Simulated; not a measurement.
# Phonon deformation potentials of the T2 Raman mode in zinc-blende AlN, tested on stress along [110]

A Raman line that moves under strain can serve as a stress gauge for a thin film, provided the shift per unit stress is known. For zinc-blende AlN, a metastable form grown as films, no measured deformation potentials are at hand here. We therefore extract them from computed cells under biaxial strain, predict the line shifts for uniaxial stress along [110], and find the shift per GPa in a (001) film.

## From strain to frequency

At the zone centre the optical mode is threefold degenerate, with polarisations along the cubic axes. With mass-normalised force constants $K_{ij}$, the frequencies follow from

$$\det\left(K_{ij}-\omega^2\delta_{ij}\right)=0,\qquad K_{ij}=\omega_0^2\delta_{ij}+\Delta K_{ij}.$$

The first approximation is to keep only terms of $\Delta K$ linear in strain. Cubic symmetry then leaves three constants:

$$\Delta K_{xx}=p\,\varepsilon_{xx}+q(\varepsilon_{yy}+\varepsilon_{zz}),\qquad \Delta K_{xy}=2r\,\varepsilon_{xy},$$

and cyclic permutations. The second approximation is to leave out the macroscopic electric field of this polar mode, so the frequencies are of transverse type. We write $\tilde p=p/\omega_0^2$, and likewise for $q$ and $r$. An eigenvalue of $\Delta K$ divided by $\omega_0^2$ is called $\Lambda$, so that $\omega=\omega_0\sqrt{1+\Lambda}$.

**Strain symmetric about [001].** With $\varepsilon_n$ along the axis and $\varepsilon_t$ across it, the triplet splits into a singlet polarised along the axis and a doublet across it:

$$\Lambda_s=\tilde p\,\varepsilon_n+2\tilde q\,\varepsilon_t,\qquad \Lambda_d=\tilde q\,\varepsilon_n+(\tilde p+\tilde q)\,\varepsilon_t.$$

Subtraction gives $\Lambda_s-\Lambda_d=(\tilde p-\tilde q)(\varepsilon_n-\varepsilon_t)$.

**Strain symmetric about [111].** All diagonal strains equal a third of the trace, and each shear component is $\varepsilon_{xy}=(\varepsilon_n-\varepsilon_t)/3$. The shear moves the singlet by $4\tilde r\varepsilon_{xy}$ and the doublet by $-2\tilde r\varepsilon_{xy}$, hence

$$\Lambda_s-\Lambda_d=2\tilde r(\varepsilon_n-\varepsilon_t).$$

**Stress along [110].** The matrix is diagonal for polarisations along [110], [−110] and [001]:

$$\Lambda_{110,\,\bar110}=(\tilde p+\tilde q)\varepsilon_{xx}+\tilde q\,\varepsilon_{zz}\pm2\tilde r\varepsilon_{xy},\qquad \Lambda_{001}=\tilde p\,\varepsilon_{zz}+2\tilde q\,\varepsilon_{xx}.$$

To obtain the potentials we take differences between cells of opposite imposed strain, which cancels the terms of even order.

## Data

All values are computed in the local density approximation. Starting structures of one or more of the runs came from the Materials Project. The modes were told apart by their polarisation vectors.

| quantity | symbol | value | unit | origin |
| --- | --- | --- | --- | --- |
| frequency of the triplet at rest | $\omega_0$ | 664.97 | cm⁻¹ | computed [1] |
| imposed strain along [110] | $\varepsilon$ | 1 | % | imposed in the run |
| strain along [−110] | $\varepsilon_1$ | 0.1450 | % | computed [2] |
| strain along [001] | $\varepsilon_2$ | −0.6420 | % | computed [2] |

[1] Computed: unnamed code, plane waves and PAW, LDA, linear response at the zone centre, on cells relaxed at the same level.

[2] Computed: unnamed code, plane waves and PAW, LDA, atoms relaxed at each strain.

The crystal expands slightly along [−110] when pulled along [110]; the contraction is taken up along [001].

## The potentials p and q

Rows under biaxial strain in the (001) plane: singlet polarised along [001], doublet across it (computed: unnamed code, plane waves and PAW, LDA, linear response at the zone centre, on cells relaxed at the same level):

| ε across (%) | ε along (%) | σ (GPa, tension +) | singlet (cm⁻¹) | doublet (cm⁻¹) |
| --- | --- | --- | --- | --- |
| −1.000 | 1.076 | −2.965 | 680.55 | 670.01 |
| 1.000 | −1.133 | 2.693 | 649.52 | 659.83 |

The relative changes of $\omega^2$ between the two rows are

$$\Lambda_s^{(001)}=\frac{649.52^2-680.55^2}{664.97^2}=-0.09334,$$

$$\Lambda_d^{(001)}=\frac{659.83^2-670.01^2}{664.97^2}=-0.03062.$$

The strain differences, converted from per cent, are $\Delta\varepsilon_t=0.02000$ and $\Delta\varepsilon_n=-0.02209$. Then

$$\tilde p-\tilde q=\frac{-0.09334+0.03062}{-0.02209-0.02000}=1.49,$$

$$\tilde q=\frac{-0.09334-1.49\times(-0.02209)}{-0.02209+2\times0.02000}=\frac{-0.06043}{0.01791}=-3.37,$$

$$\tilde p=1.49-3.37=-1.88.$$

Both are negative, as expected when stretched bonds soften. A strain across the polarisation shifts the mode more than an equal strain along it.

For equal strain in all directions, $\Lambda=(\tilde p+2\tilde q)\varepsilon$, and $\varepsilon$ is a third of the relative volume change. The mode Grüneisen parameter is therefore

$$\gamma=-\frac{\tilde p+2\tilde q}{6}=-\frac{-1.88-6.74}{6}=1.44.$$

## The shear potential r

Rows under biaxial strain in the (111) plane: singlet polarised along [111], doublet across it (computed: unnamed code, plane waves and PAW, LDA, linear response at the zone centre, on cells relaxed at the same level):

| ε across (%) | ε along (%) | σ (GPa, tension +) | singlet (cm⁻¹) | doublet (cm⁻¹) |
| --- | --- | --- | --- | --- |
| −1.000 | 0.374 | −5.335 | 675.22 | 683.22 |
| 1.000 | −0.367 | 4.952 | 656.15 | 646.05 |

In the same way,

$$\Lambda_s^{(111)}=\frac{656.15^2-675.22^2}{664.97^2}=-0.05742,$$

$$\Lambda_d^{(111)}=\frac{646.05^2-683.22^2}{664.97^2}=-0.1117.$$

With $\Delta\varepsilon_t=0.02000$ and $\Delta\varepsilon_n=-0.007410$,

$$\tilde r=\frac{-0.05742+0.1117}{2(-0.007410-0.02000)}=-0.990.$$

The atoms were relaxed in the strained cells, so $\tilde r$ includes the relative displacement of the two sublattices under shear.

## Prediction for stress along [110]

In cubic axes the strains are

$$\varepsilon_{xx}=\varepsilon_{yy}=\frac{1.000+0.1450}{2}=0.5725\ \%,\qquad \varepsilon_{xy}=\frac{1.000-0.1450}{2}=0.4275\ \%,$$

and $\varepsilon_{zz}=-0.6420\ \%$. For the first two modes, the diagonal part of $100\Lambda$ is

$$-5.25\times0.5725+3.37\times0.6420=-0.8421,$$

and the shear part is

$$\pm2\times(-0.990)\times0.4275=\mp0.8464.$$

For polarisation along [110] the two parts add:

$$\Delta\omega_{110}=664.97\left(\sqrt{1+\frac{-0.8421-0.8464}{100}}-1\right)=-5.64\ \text{cm}^{-1}.$$

For [−110] they almost cancel, so the products are kept unrounded:

$$\Delta\omega_{\bar110}=664.97\left(\sqrt{1+\frac{-5.25\times0.5725+3.37\times0.6420+2\times0.990\times0.4275}{100}}-1\right)=0.0145\ \text{cm}^{-1}.$$

For [001],

$$\Delta\omega_{001}=664.97\left(\sqrt{1+\frac{1.88\times0.6420-2\times3.37\times0.5725}{100}}-1\right)=-8.88\ \text{cm}^{-1}.$$

## Shift in a (001) film

For the singlet, polarised along the film normal, the two (001) rows give

$$\frac{\Delta\omega_s}{\sigma}=\frac{649.52-680.55}{2.693+2.965}=-5.48\ \text{cm}^{-1}/\text{GPa},$$

$$\frac{\Delta\omega_s}{\varepsilon_\parallel}=\frac{664.97\times(-0.09334)}{2\times0.02000\times100}=-15.5\ \text{cm}^{-1}\ \text{per \%}.$$

The singlet moves by nearly equal amounts in the two rows, up in compression and down in tension, but the compressive stress is the larger. At 1 % strain the shift per GPa is therefore about 4 % smaller than the mean in compression and about 5 % larger in tension.

## Comparison with the full calculation

The reference is a linear-response calculation on the cell stretched along [110], at the same level and not used in finding the potentials. It tests the symmetry analysis and the linear law, not the accuracy of the functional.

| quantity | estimate | reference | unit | estimate less reference |
| --- | --- | --- | --- | --- |
| shift of the mode along [110] | −5.64 | −6.00 (a) | cm⁻¹ | +0.36 |
| shift of the mode along [−110] | 0.0145 | 0.0500 (a) | cm⁻¹ | −0.0355 |
| shift of the mode along [001] | −8.88 | −8.81 (a) | cm⁻¹ | −0.070 |

(a) Full calculation of the withheld runs, as in [1].

For [−110] the two values differ by only a few hundredths of a cm⁻¹, and both say that the line hardly moves. The [001] shift is overestimated in size by about 1 %. The [110] shift is underestimated by 0.36 cm⁻¹, about 6 %, which is well beyond rounding.

That miss comes mainly from terms of second order in strain: at 1 % compression along [110] the full calculation moves the same line up by only about 5.5 cm⁻¹, and the mean size of the two opposite shifts lies within about 2 % of the estimate. The (111) rows show a similar asymmetry, with a splitting of about 8 cm⁻¹ in compression and about 10 cm⁻¹ in tension at almost equal and opposite shear.

## Range of use

- **Strain.** The linear law serves up to about 1 % strain, with errors of several per cent where shear matters. Beyond that, second-order potentials are needed.
- **Electric field.** The film coefficient holds for the singlet with its wave vector in the film plane, as in backscattering from a (110) edge with both light polarisations along [−110]. Backscattering from the (001) face sees the longitudinal mode, which the field raises and which has somewhat different potentials.
- **Doping.** Free carriers couple to the longitudinal mode through their plasma oscillation. At high density they can also alter the force constants themselves.
- **Temperature.** The frequencies are harmonic and belong to the static computed volume. Thermal expansion and phonon–phonon interaction shift the line as well, so the stress-free reference must be measured at the same temperature. An error of 1 cm⁻¹ in that reference amounts to about 0.2 GPa.
- **Size.** In grains or layers a few nanometres across, modes away from the zone centre contribute, and confinement shifts and broadens the line.

The coefficient of −5.48 cm⁻¹/GPa is a computed value and needs calibration against a film of known stress before it is used as a gauge. It does not carry over to wurtzite AlN, the stable phase, whose modes and strain constants differ.

Measured cost of this study's runs, whether or not they are used above (LDA, AlN, 2 atoms, cutoff 420 eV), on shared hosts:

| run | k-mesh | hardware | runs | wall time |
| --- | --- | --- | --- | --- |
| cell relaxation | 10×10×10 | 4 threads of Intel Xeon Platinum 8559C (Emerald Rapids) | 1 | 0.99 s |
| cell relaxation | 12×12×12 | 4 threads of Intel Xeon Platinum 8559C (Emerald Rapids) | 17 | 1.1 to 4.9 s each |
| DFPT phonons | 12×12×12 | 4 threads of Intel Xeon Platinum 8559C (Emerald Rapids) | 17 | 3.4 to 15 s each |
| cell relaxation | 10×10×10 | 4 threads of Arm Neoverse V2 | 1 | 1.2 s |
| cell relaxation | 12×12×12 | 4 threads of Arm Neoverse V2 | 17 | 1.5 to 9.4 s each |
| DFPT phonons | 12×12×12 | 4 threads of Arm Neoverse V2 | 17 | 4.6 to 19 s each |
